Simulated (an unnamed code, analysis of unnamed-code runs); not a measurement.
# Migration in Be2C (Fm-3m): V_Be hop (3.1 Å), charge −1, part 2 of 2

Aim: the barrier of one jump in Be2C (Fm-3m) at charge −1: V_Be hop (3.1 Å). The model is a cell of 48 host atoms with 1 Be taken out; Be is the atom that moves.

unnamed code; plane-wave PAW DFT, PBE; nudged elastic band between two relaxed defect structures at fixed charge in a uniform background.

So far, barrier forward (eV): step 4 (nudged elastic band, charge −1) 2.90.

### Step 5. Single point at the top of the path, PBE

A single point at the top of the band gives the levels near the gap and the populations there.

This step: plane-wave PAW DFT, PBE; single point of a defect supercell on a structure of the PBE path.

qm1_M1.top.probe/input.yaml reads:

```yaml
crystal:
  lattice:
    - [-4.32839412, 4.32839412, 4.32839412]
    - [4.32839412, -4.32839412, 4.32839412]
    - [4.32839412, 4.32839412, -4.32839412]
  atoms:
    - { symbol: Be, position: [0.00128429, -0.00569339, 0.24848929] }
    - { symbol: Be, position: [0.04564095, 0.29546337, 0.24886882] }
[... 14 atom lines left out ...]
    - { symbol: Be, position: [0.01225083, 0.2620771, 0.5037884] }
    - { symbol: Be, position: [0.00251437, 0.52315744, 0.2490689] }
[... 2 atom lines left out ...]
    - { symbol: Be, position: [0.2733335, 0.25233781, 0.2490697] }
    - { symbol: Be, position: [0.23566916, 0.48549472, -0.00691524] }
[... 4 atom lines left out ...]
    - { symbol: Be, position: [0.49138602, 0.7412116, 0.50451209] }
    - { symbol: Be, position: [0.75745236, 0.00727871, -0.00598021] }
[... 3 atom lines left out ...]
    - { symbol: C, position: [0.00593684, -0.0019834, 0.00770865] }
[... 1 atom line left out ...]
    - { symbol: C, position: [-0.01088474, 0.49658587, 0.4894353] }
[... 2 atom lines left out ...]
    - { symbol: C, position: [0.24675931, 0.2389409, 0.48943366] }
    - { symbol: C, position: [0.25347982, 0.50330591, 0.24865641] }
[... 6 atom lines left out ...]
    - { symbol: C, position: [0.74818853, 0.25576168, 0.00770628] }
[... 1 atom line left out ...]
    - { symbol: C, position: [0.74822429, 0.75095724, 0.50146105] }
total_charge: -1
basis:
  ecutwfc: 420
  xc_grid: 2
hamiltonian:
  xc: pbe
kpoints:
  mp_grid: { grid: [1, 1, 1] }
magnetization:
  spin_polarized: true
  initial_magnetization: 1
  spin_locking: { lock_magnetization: hard }
scf:
  occupations: { method: fixed }
  max_iter: 80
output:
  forces: true
  eigenvalues: true
  eigenstates: { localisation: true }
  populations: true
  write_density: true
  write_potential: true
  volumetric_format: npy
  elf: true
checkpoint:
  write: "../qm1_M1.top.probe.run"
  compress: false
  write_wavefunctions: false
  write_every: 100000
```

Launch:

```console
> dft run input.yaml --threads 4 --pin off --max-ram 7536MiB --backend cpu --events-out ev --progress --plain --runs-dir out
```

Run time: 4.4 s. Hardware: 4 threads of Arm Neoverse V1, shared host; peak memory 0.57 GiB.

This step gave:

```
free energy                           : -6884.5149 eV
total moment                          : 1 μB
integral of the absolute spin density : 1.203 μB
spin contamination                    : 0.001309
```

States next to the filling edge at the first k-point, on the run's own zero (eigenstates.tsv). The participation number counts the atoms that a state is spread over, of 47; bands count from 0.

| spin | band | energy (eV) | occupation | participation | largest share on | share |
| --- | --- | --- | --- | --- | --- | --- |
| down | 57 | 7.531 | 1.00 | 29.7 | C34 | 0.06 |
| down | 58 | 7.558 | 1.00 | 20.0 | C44 | 0.13 |
| down | 59 | 7.882 | 1.00 | 18.0 | C32 | 0.11 |
| down | 60 | 8.014 | 1.00 | 13.2 | C38 | 0.23 |
| down | 61 | 9.369 | 1.00 | 27.1 | C34 | 0.05 |
| down | 62 | 9.375 | 1.00 | 26.5 | C38 | 0.05 |
| down | 63 | 9.643 | 0.00 | 24.3 | C38 | 0.08 |
| down | 64 | 10.417 | 0.00 | 37.2 | Be2 | 0.09 |
| down | 65 | 10.614 | 0.00 | 44.9 | Be16 | 0.03 |
| down | 66 | 10.699 | 0.00 | 43.6 | Be18 | 0.03 |
| down | 67 | 13.196 | 0.00 | 23.6 | Be2 | 0.14 |
| up | 58 | 7.488 | 1.00 | 29.9 | C34 | 0.06 |
| up | 59 | 7.842 | 1.00 | 17.9 | C34 | 0.11 |
| up | 60 | 7.888 | 1.00 | 13.9 | C38 | 0.22 |
| up | 61 | 9.335 | 1.00 | 27.0 | C34 | 0.05 |
| up | 62 | 9.338 | 1.00 | 26.5 | C38 | 0.05 |
| up | 63 | 9.441 | 1.00 | 24.6 | C38 | 0.08 |
| up | 64 | 10.394 | 0.00 | 37.4 | Be2 | 0.09 |
| up | 65 | 10.611 | 0.00 | 45.1 | Be16 | 0.03 |
| up | 66 | 10.677 | 0.00 | 43.7 | Be18 | 0.03 |
| up | 67 | 13.198 | 0.00 | 23.3 | Be2 | 0.14 |
| up | 68 | 13.674 | 0.00 | 36.9 | Be2 | 0.07 |

Under PBE at the zone centre alone, the highest filled state is spin up, spread over 25 of 47 atoms, and the lowest empty one, 0.20 eV above it, is spin down, spread over 24 of 47 atoms.

Löwdin populations of the atoms near the centre, and their excess over far atoms of the same element, which can also hold differences between inequivalent host sites (the log counts sites from 0):

| atom | distance from the centre (Å) | electrons | excess |
| --- | --- | --- | --- |
| Be2 | 0.68 | 0.598 | 0.032 |
| C38 | 1.12 | 6.240 | -0.042 |
| Be18 | 1.66 | 0.578 | 0.012 |
| Be21 | 1.66 | 0.578 | 0.012 |
| C34 | 2.42 | 6.254 | -0.028 |
| C37 | 2.42 | 6.254 | -0.028 |
| C45 | 2.43 | 6.254 | -0.028 |
| C32 | 2.43 | 6.254 | -0.028 |

The largest moments in the atoms' spheres: C38 0.07, C43 0.06, C33 0.05, C44 0.05, C32 0.04, C45 0.04 μB.

Spin density in the ab plane at fractional z = 0.250, through the centre, with atoms of Be and C within 0.45 Å of it.

Ten even steps from '_' (-0.19 × 1e-2 e/Å³) to '@' (4.75 × 1e-2 e/Å³), each cell a mean:
```
______________________________--::________
__________________________________________
__________________________________________
__________________________________________
==..____________________________________..
--______________________________________::
__________________________________________
__________________________________________
__________________________________________
________..**--____________________________
________::@@--____________________________
________....______________________________
__________________________________________
__________________________________________
____________________....__________________
____________________==--__________________
____________________..____________________
__________________________________________
__________________________________________
______________________________..::________
______________________________++##..______
```
Columns run along a (7.5 Å), rows up along b (7.5 Å). Atoms in or near the plane, at fractional coordinates: Be at (0.00, 0.99), Be at (0.05, 0.30), Be at (0.26, 0.74), Be at (0.50, 0.51), Be at (0.74, 0.25), Be at (0.00, 0.52), Be at (0.27, 0.25), Be at (0.50, 0.00), Be at (0.75, 0.75), C at (0.00, 0.75), C at (0.25, 0.50), C at (0.50, 0.25), C at (0.75, 0.00).

Electrostatic potential energy in the ab plane at fractional z = 0.250, through the centre, with atoms of Be and C within 0.45 Å of it. With pseudopotentials it is smooth inside the atoms' cores, unlike the true potential.

Ten even steps from '_' (-47 eV) to '@' (11 eV), each cell a mean:
```
::++%%@@@@@@@@@@%%==::==##%%==__..**%%**::
**%%@@@@@@@@@@@@%%****##@@@@##++##@@@@##**
%%%%@@@@@@@@%%%%@@@@@@@@@@@@@@%%%%%%@@@@%%
--++%%@@%%++++##@@@@@@@@@@@@%%**==**%%@@**
__::##%%++..::**@@@@@@@@@@@@**::..++%%##..
__==%%##--..--##@@@@@@@@@@%%++..::**%%++__
++%%@@%%++++##@@@@@@@@@@@@%%**++**%%@@##==
##%%%%%%%%%%%%@@@@@@@@%%%%@@%%%%@@@@@@@@%%
==++##@@%%++++%%@@%%**++##@@@@@@@@@@@@%%**
__--##%%==____**%%++::::**@@@@@@@@@@@@##--
::++%%##..__..####--..--##@@@@@@@@@@@@**::
**%%@@%%==--**@@%%++==##@@@@@@@@@@@@@@%%**
######%%%%%%@@@@%%%%%%%%@@@@@@@@@@@@@@@@%%
==--==%%%%%%**##%%@@##**%%@@@@##**##@@@@%%
..__==####==::++%%**::..++%%##----++%%%%**
::--**%%++....++##--____++%%++....++%%%%**
**##%%%%++--==##%%--..==%%%%++--++%%@@@@%%
%%@@@@@@%%##%%@@@@####%%@@%%####%%@@@@@@@@
%%%%@@@@@@@@@@@@@@@@%%##%%@@@@%%##%%@@@@%%
==++%%@@@@@@@@@@@@##====**%%%%==..==%%%%**
..--##@@@@@@@@@@%%++....++%%++____--%%##--
```
Columns run along a (7.5 Å; values clipped at the 3rd and 97th percentile), rows up along b (7.5 Å). Atoms in or near the plane, at fractional coordinates: Be at (0.00, 0.99), Be at (0.05, 0.30), Be at (0.26, 0.74), Be at (0.50, 0.51), Be at (0.74, 0.25), Be at (0.00, 0.52), Be at (0.27, 0.25), Be at (0.50, 0.00), Be at (0.75, 0.75), C at (0.00, 0.75), C at (0.25, 0.50), C at (0.50, 0.25), C at (0.75, 0.00).

ELF of down spins in the ab plane at fractional z = 0.250, through the centre, with atoms of Be and C within 0.45 Å of it. It is the smooth field of the valence electrons, not physical close to the nuclei.

Values, 11 rows by 16 columns, each cell a mean:
```
0.28 0.37 0.26 0.10 0.08 0.21 0.27 0.11 0.09 0.53 0.77 0.60 0.63 0.78 0.51 0.18
0.78 0.76 0.63 0.27 0.14 0.31 0.38 0.23 0.13 0.29 0.54 0.66 0.57 0.42 0.55 0.75
0.25 0.72 0.71 0.15 0.01 0.10 0.16 0.07 0.04 0.11 0.17 0.06 0.02 0.44 0.80 0.49
0.76 0.73 0.48 0.34 0.48 0.52 0.35 0.15 0.13 0.29 0.34 0.16 0.14 0.53 0.74 0.71
0.27 0.31 0.67 0.76 0.64 0.72 0.67 0.25 0.08 0.25 0.31 0.16 0.09 0.22 0.43 0.43
0.10 0.57 0.83 0.51 0.29 0.75 0.65 0.09 0.05 0.17 0.15 0.06 0.05 0.12 0.17 0.07
0.34 0.57 0.84 0.82 0.80 0.67 0.47 0.52 0.68 0.65 0.46 0.19 0.15 0.27 0.37 0.38
0.03 0.08 0.46 0.47 0.22 0.23 0.72 0.72 0.49 0.74 0.72 0.20 0.05 0.20 0.36 0.28
0.16 0.30 0.40 0.15 0.03 0.43 0.81 0.51 0.42 0.78 0.58 0.09 0.13 0.27 0.31 0.22
0.27 0.35 0.35 0.22 0.14 0.38 0.64 0.75 0.72 0.53 0.48 0.68 0.76 0.70 0.55 0.32
0.03 0.12 0.19 0.09 0.05 0.12 0.23 0.18 0.08 0.35 0.78 0.61 0.32 0.71 0.71 0.20
```
Columns run along a (7.5 Å), rows up along b (7.5 Å). Atoms in or near the plane, at fractional coordinates: Be at (0.00, 0.99), Be at (0.05, 0.30), Be at (0.26, 0.74), Be at (0.50, 0.51), Be at (0.74, 0.25), Be at (0.00, 0.52), Be at (0.27, 0.25), Be at (0.50, 0.00), Be at (0.75, 0.75), C at (0.00, 0.75), C at (0.25, 0.50), C at (0.50, 0.25), C at (0.75, 0.00).

### Step 6. Band with another choice: stiff springs

Springs set the spacing of the images; the test is whether stiffer ones move the top.

This step: plane-wave PAW DFT, PBE; nudged elastic band between two relaxed defect structures at fixed charge in a uniform background.

qm1_M1.try1/input.yaml reads:

```yaml
crystal:
  lattice:
    - [-4.32839412, 4.32839412, 4.32839412]
    - [4.32839412, -4.32839412, 4.32839412]
    - [4.32839412, 4.32839412, -4.32839412]
  atoms:
    - { symbol: Be, position: [0.00493809, 0.00190646, 0.25709444] }
    - { symbol: Be, position: [0.00502896, 0.25480882, 0.0043117] }
    - { symbol: Be, position: [-0.0029169, 0.49966598, 0.74659289] }
    - { symbol: Be, position: [-0.00293077, 0.74461641, 0.50204001] }
    - { symbol: Be, position: [0.24988931, -0.00021389, 0.00184399] }
    - { symbol: Be, position: [0.24989209, 0.24685473, 0.74658939] }
    - { symbol: Be, position: [0.24989161, 0.74451985, 0.24916412] }
    - { symbol: Be, position: [0.50270711, -0.00256764, 0.75485937] }
    - { symbol: Be, position: [0.49484036, 0.24685502, 0.50204577] }
    - { symbol: Be, position: [0.49474776, 0.49966743, 0.2491704] }
    - { symbol: Be, position: [0.50269017, 0.7524737, -0.00060247] }
    - { symbol: Be, position: [0.74975431, -0.00047514, 0.501715] }
    - { symbol: Be, position: [0.75212495, 0.25470454, 0.25708319] }
    - { symbol: Be, position: [0.75002775, 0.49966104, 0.00185131] }
    - { symbol: Be, position: [0.74765242, 0.75246916, 0.75484674] }
    - { symbol: Be, position: [0.00016024, -0.00030144, 0.74870452] }
    - { symbol: Be, position: [0.01943002, 0.26921871, 0.49837299] }
    - { symbol: Be, position: [0.01606984, 0.49967355, 0.26482481] }
    - { symbol: Be, position: [-0.00036045, 0.74939761, -0.00156789] }
    - { symbol: Be, position: [0.24988869, -0.00412815, 0.49836823] }
    - { symbol: Be, position: [0.2498912, 0.26584658, 0.26481931] }
    - { symbol: Be, position: [0.2498924, 0.49967112, -0.00588959] }
    - { symbol: Be, position: [0.2498873, 0.73012103, 0.72881029] }
    - { symbol: Be, position: [0.50013935, -0.00035101, 0.24868467] }
    - { symbol: Be, position: [0.49962032, 0.24942609, -0.00156578] }
    - { symbol: Be, position: [0.48034079, 0.49967225, 0.72882552] }
    - { symbol: Be, position: [0.48369646, 0.73348129, 0.49863962] }
    - { symbol: Be, position: [0.75368158, 0.00345966, 0.00215909] }
    - { symbol: Be, position: [0.74991276, 0.24993333, 0.74869639] }
    - { symbol: Be, position: [0.74609323, 0.49966556, 0.49836464] }
    - { symbol: Be, position: [0.7498629, 0.7499099, 0.24867052] }
    - { symbol: C, position: [0.00181052, 0.00231612, 0.00327226] }
    - { symbol: C, position: [0.00088981, 0.25066664, 0.74910104] }
    - { symbol: C, position: [-0.01414695, 0.49966396, 0.50039001] }
    - { symbol: C, position: [0.00061547, 0.74773876, 0.25134908] }
    - { symbol: C, position: [0.24989038, -0.00297566, 0.74851869] }
    - { symbol: C, position: [0.24988861, 0.23563383, 0.50039369] }
    - { symbol: C, position: [0.24988933, 0.49966846, 0.23593445] }
    - { symbol: C, position: [0.24989087, 0.74866012, -0.00190294] }
    - { symbol: C, position: [0.49915872, -0.00298801, 0.50062228] }
    - { symbol: C, position: [0.49796514, 0.25038974, 0.25134451] }
    - { symbol: C, position: [0.49888945, 0.49966346, -0.00190277] }
    - { symbol: C, position: [0.51391562, 0.76369912, 0.76442579] }
    - { symbol: C, position: [0.75251402, 0.00229009, 0.2511493] }
    - { symbol: C, position: [0.75254323, 0.251588, 0.00326978] }
    - { symbol: C, position: [0.74726183, 0.49966028, 0.74852668] }
    - { symbol: C, position: [0.74723342, 0.74893449, 0.50061624] }
total_charge: -1
basis:
  ecutwfc: 420
  xc_grid: 2
hamiltonian:
  xc: pbe
kpoints:
  mp_grid: { grid: [1, 1, 1] }
magnetization:
  spin_polarized: true
  initial_magnetization: 1
  spin_locking: { lock_magnetization: hard }
scf:
  occupations: { method: fixed }
  max_iter: 80
output:
  forces: true
neb:
  images: 3
  f_tol: 0.03
  climbing: true
  initial_path: linear
  max_iterations: 30
  order_check: false
  spring: 10.0
  final_atoms:
    - { symbol: Be, position: [-0.0012709, -0.00422825, 0.2438438] }
    - { symbol: Be, position: [0.25155186, 0.50140267, 0.49666718] }
[... 4 atom lines left out ...]
    - { symbol: Be, position: [0.25154429, 0.74637195, 0.25212199] }
[... 2 atom lines left out ...]
    - { symbol: Be, position: [0.49649309, 0.50138788, 0.25211532] }
[... 6 atom lines left out ...]
    - { symbol: Be, position: [-0.00129948, 0.24858492, 0.49137079] }
    - { symbol: Be, position: [-0.00127153, 0.47907984, 0.22605646] }
[... 2 atom lines left out ...]
    - { symbol: Be, position: [0.22913861, 0.2485955, 0.22600423] }
[... 5 atom lines left out ...]
    - { symbol: Be, position: [0.5025012, 0.75239981, 0.49943688] }
[... 4 atom lines left out ...]
    - { symbol: C, position: [-0.00127267, -0.015446, -0.00235178] }
[... 1 atom line left out ...]
    - { symbol: C, position: [-0.00128048, 0.4975871, 0.49536636] }
[... 2 atom lines left out ...]
    - { symbol: C, position: [0.24771188, 0.24858592, 0.49535816] }
    - { symbol: C, position: [0.26275928, 0.51263378, 0.26167658] }
[... 6 atom lines left out ...]
    - { symbol: C, position: [0.73469736, 0.24859072, -0.00235897] }
[... 1 atom line left out ...]
    - { symbol: C, position: [0.75063587, 0.75125381, 0.50053026] }
```

It took 2 min on 4 threads; peak memory 1.1 GiB; 6.3 min of CPU time.

The change under test: stiff springs; step limits can differ too, as the input shows.

The path, image by image:

| image | path (Å) | energy (eV) | Be2: x, y, z (Å) |
| --- | --- | --- | --- |
| 0 | 0.000 | 0.0000 | 1.100, -1.062, 1.106 |
| 1 | 0.910 | 1.5360 | 1.585, -0.577, 0.689 |
| 2 | 1.819 | 2.8966 | 2.159, -0.004, 0.399 |
| 3 | 2.744 | 1.4933 | 2.741, 0.578, 0.699 |
| 4 | 3.668 | 0.0000 | 3.231, 1.068, 1.109 |

Numbers from this step:

```yaml
free_energy: -6884.5149 eV
total_moment: 1 μB
integral_of_the_absolute_spin_density: 1.203 μB
spin_contamination: 0.001309
barrier_forward: 2.897 eV
barrier_backward: 2.897 eV
end_less_start: 1.03e-5 eV
hop_length: 3.014 Å
```

Track of the atom that was set to move:

| image | x (Å) | y (Å) | z (Å) | nearest neighbour | distance (Å) |
| --- | --- | --- | --- | --- | --- |
| 0 | 1.1 | -1.062 | 1.106 | C | 1.805 |
| 1 | 1.585 | -0.577 | 0.689 | C | 1.702 |
| 2 | 2.159 | -0.004 | 0.399 | C | 1.8 |
| 3 | 2.741 | 0.578 | 0.699 | C | 1.702 |
| 4 | 3.231 | 1.068 | 1.109 | C | 1.82 |

This gives 2.897 eV against the band's 2.897 eV, in 10 iterations against 10.

### Step 7. Summary of results

- barrier forward: 2.90 eV
- barrier backward: 2.90 eV
- end less start: 0.00 eV
- hop length: 3.01 Å
- band iterations, as the log counts them: 10

The top of the band lies 2.90 eV above the start and 2.90 eV above the end, which are alike in energy and neighbours. With an assumed prefactor of 1e13 per second it gives one hop a second along this one path at about 1120 K; whether such hops link up through the crystal wasn't checked. The order of the top as a saddle was not checked for all atoms, so a bent path could be lower. No image-charge correction is applied; it largely cancels along a path if the charge stays localised alike. Limits: sampling at the zone centre alone can move energies of charged and open-shell states by tenths of an eV or more in cells of this size; periodic copies of the defect are only 7.5 Å apart; PBE makes the gap too small and tends to spread out bound carriers.

[Logs are printed without paths, hosts, clocks, repeated set-up lines and the standing remarks that a program may print on its own settings, such as how far it seeks lower states.]

[Hosts, paths, dates, database ids (printed as entryN), source tags and the programs' standing remarks are cut or masked in the printed files.]
